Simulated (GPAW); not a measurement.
# How V absorbs and reflects light, part 2 of 2

Aim: the dielectric function of V, and the optical constants that follow from it.

GPAW 26.7.0; DFT, PBE, plane-wave PAW (GPAW data sets), scalar-relativistic, RPA, optical limit.

So far. Step 2 (Ground state): There are states at the Fermi level within the smearing, so the occupations stay smeared and the carriers get a Drude term.

## Step 4: Dielectric function, RPA (continued)

Values under 1 per cm are given as 1; sum at mesh points, not converged in k. The absorption coefficient, E ∥ x by photon energy:

photon energy (eV), log10 absorption coefficient, E ∥ x (1/cm) and a bar from the least value:
```
    0.492        5.8 ###########
    1.010        5.7 #######
    1.486        5.6 
    1.985        5.7 ########
    2.508        5.8 #############
    3.018        6.0 ######################
    3.510        6.2 ############################
    3.980        6.2 ##############################
    4.516        6.2 #############################
    4.981        6.1 ###########################
    5.515        6.1 #########################
    6.021        6.0 ######################
    6.494        6.2 ############################
    6.985        6.2 #############################
    7.496        6.2 ############################
    8.026        6.1 ###########################
    8.516        6.1 #########################
    9.023        6.0 ######################
    9.483        5.9 ##############
   10.026        5.9 ##################
   10.519        6.0 ###################
   11.029        6.0 ####################
   11.479        6.0 ###################
   12.023        6.1 #########################
   12.504        6.1 ##########################
   13.000        6.1 ###########################
   13.512        6.2 ############################
```

Sum at mesh points, not converged in k. Im ε, E ∥ x against photon energy; read off at these points:

| photon energy (eV) | without local fields | with local fields |
| --- | --- | --- |
| 0.500 | 41.4 | 41.4 |
| 0.750 | 18.4 | 18.4 |
| 1.000 | 12.6 | 12.6 |
| 1.250 | 11.7 | 11.7 |
| 1.500 | 13.1 | 13.1 |
| 1.750 | 17.3 | 17.3 |
| 2.000 | 18.2 | 18.2 |
| 2.250 | 16.8 | 16.8 |
| 2.500 | 20.0 | 20.0 |
| 2.750 | 22.2 | 22.2 |
| 3.000 | 26.6 | 26.6 |
| 3.139 | 27.4 | 27.5 |
| 3.250 | 27.1 | 27.2 |
| 3.500 | 23.0 | 23.0 |
| 3.750 | 18.6 | 18.6 |
| 4.000 | 13.7 | 13.7 |
| 4.250 | 10.2 | 10.2 |
| 4.500 | 7.44 | 7.45 |
| 4.750 | 5.93 | 5.94 |
| 5.000 | 4.95 | 4.96 |
| 5.250 | 4.22 | 4.23 |
| 5.500 | 3.65 | 3.65 |
| 5.750 | 3.47 | 3.48 |
| 6.000 | 3.60 | 3.60 |
| 6.250 | 5.40 | 5.39 |
| 6.387 | 6.01 | 6.00 |
| 6.500 | 5.87 | 5.86 |
| 6.750 | 4.69 | 4.68 |
| 7.000 | 3.34 | 3.33 |
| 7.250 | 2.98 | 2.97 |
| 7.500 | 2.36 | 2.36 |
| 7.750 | 1.92 | 1.91 |
| 8.000 | 1.71 | 1.70 |
| 8.250 | 1.34 | 1.34 |
| 8.500 | 1.19 | 1.18 |
| 8.750 | 0.943 | 0.942 |
| 9.000 | 0.855 | 0.857 |
| 9.250 | 0.711 | 0.713 |
| 9.500 | 0.641 | 0.643 |
| 9.750 | 0.910 | 0.914 |
| 10.000 | 1.64 | 1.66 |
| 10.250 | 1.52 | 1.53 |
| 10.500 | 1.61 | 1.63 |
| 10.750 | 1.79 | 1.82 |
| 11.000 | 1.54 | 1.56 |
| 11.250 | 1.59 | 1.62 |
| 11.500 | 1.59 | 1.61 |
| 11.750 | 1.92 | 1.96 |
| 12.000 | 2.13 | 2.18 |
| 12.250 | 2.10 | 2.16 |
| 12.500 | 1.85 | 1.90 |
| 12.750 | 1.91 | 1.97 |
| 13.000 | 1.67 | 1.73 |
| 13.250 | 1.67 | 1.74 |
| 13.500 | 1.60 | 1.66 |
| 13.750 | 1.49 | 1.55 |

Sum at mesh points, not converged in k. Reflectivity at normal incidence, E ∥ x against photon energy; read off at these points:

| photon energy (eV) | reflectivity at normal incidence, E ∥ x (%) |
| --- | --- |
| 0.50 | 96.0 |
| 1.00 | 83.5 |
| 1.50 | 44.2 |
| 2.00 | 48.7 |
| 2.50 | 49.4 |
| 3.00 | 56.1 |
| 3.50 | 63.9 |
| 4.00 | 69.7 |
| 4.50 | 70.9 |
| 5.00 | 66.9 |
| 5.50 | 60.6 |
| 6.00 | 42.8 |
| 6.50 | 49.2 |
| 7.00 | 60.5 |
| 7.50 | 61.3 |
| 8.00 | 61.1 |
| 8.15 | 62.6 |
| 8.50 | 59.8 |
| 9.00 | 54.2 |
| 9.50 | 33.7 |
| 10.00 | 14.7 |
| 10.50 | 15.7 |
| 10.81 | 20.6 |
| 11.00 | 18.2 |
| 11.50 | 14.4 |
| 12.00 | 19.1 |
| 12.50 | 22.9 |
| 13.00 | 24.6 |
| 13.50 | 25.9 |

The loss function −Im 1/ε at q → 0, E ∥ x has structure finer than the step of the table below, so its rows give means over 0.5 eV, whole bins alone (the curve runs from 0.305 to 14.0 eV). Peaks (eV: height): 9.62: 1.45.

Sum at mesh points, not converged in k. Loss function −Im 1/ε at q → 0, E ∥ x against energy loss; means over each step:

energy loss (eV), loss function −Im 1/ε at q → 0, E ∥ x and a bar:
```
      1.0       0.02 
      1.5       0.07 #
      2.0       0.05 #
      2.5       0.04 #
      3.0       0.04 
      3.5       0.04 
      4.0       0.04 #
      4.5       0.05 #
      5.0       0.07 #
      5.5       0.11 ###
      6.0       0.19 #####
      6.5       0.13 ###
      7.0       0.12 ###
      7.5       0.14 ###
      8.0       0.17 ####
      8.5       0.23 ######
      9.0       0.40 ###########
      9.5       1.06 ##############################
     10.0       0.66 ##################
     10.5       0.61 #################
     11.0       0.62 #################
     11.5       0.58 ################
     12.0       0.47 #############
     12.5       0.50 ##############
     13.0       0.54 ###############
     13.5       0.57 ################
```

Optical constants at common wavelengths, from n + ik = √ε:

| wavelength (nm) | n | k | R (%) | 1/α |
| --- | --- | --- | --- | --- |
| 1550 | 1.18 | 7.070 | 91.4 | 17 nm |
| 800 | 2.96 | 2.332 | 43.9 | 27 nm |
| 405 | 3.84 | 3.541 | 57.3 | 9.1 nm |
| 365 | 3.09 | 4.059 | 62.8 | 7.2 nm |
| 308 | 1.68 | 3.890 | 69.9 | 6.3 nm |
| 248 | 0.91 | 2.716 | 66.9 | 7.3 nm |
| 193 | 1.38 | 2.161 | 46.6 | 7.1 nm |

A polished face would reflect 47 % of daylight and look light grey (CIE x = 0.308, y = 0.317 under D65).

## Step 5: What came out

| Property | Result |
| --- | --- |
| centre of weight of the strongest loss peak in the window, first axis | 9.60 eV |

At this level (PBE, RPA) V is a metal. The mesh is too coarse to trust the carriers' weight, the reflectivity or the colour to better than tens of per cent. A polished face would reflect 47 % of daylight and look light grey (CIE x = 0.308, y = 0.317 under D65). The carriers' damping of 0.05 eV is typed, not computed; it shapes the response at the lowest energies. The run has no spin polarisation; magnetic order or correlation, untested here, could change the spectrum. In this version of GPAW the matrix elements of the optical limit are incomplete, which can lower ε − 1 by up to a tenth where first-row anions or d states rule, and shift it by more in d metals. GPAW's carrier term has the form −ωp²/(ω + i·rate)², which damps like twice the rate and fails at low energy, so the curves leave the lowest energies out. The sum runs over mesh points 0.15 Å⁻¹ apart with no interpolation, so peaks are partly noise of the mesh, and the Drude plasma energy, a sum over the Fermi surface, isn't converged.

Wall times of the underlying runs (GPAW, PBE, V, 1 atom, cutoff 500 eV), all on 1 thread of Arm Neoverse V2, shared host:

| run | k-mesh | local-field cutoff | wall time |
| --- | --- | --- | --- |
| SCF | 10×10×10 | – | 4.8 s |
| states at fixed density | 20×20×20 | – | 26 s |
| dielectric function | 20×20×20 | 50 eV | 8.2 s |

Each time is that of one step. Some steps read the files of earlier runs, which need not all be listed here.

[Machine, clock and banner lines and Python warnings are left out of the logs.]

[Logs are printed without paths, hosts, clocks, repeated set-up lines and the standing remarks that a program may print on its own settings, such as how far it seeks lower states.]

[Hosts, paths, dates, database ids (printed as entryN), source tags and the programs' standing remarks are cut or masked in the printed files.]
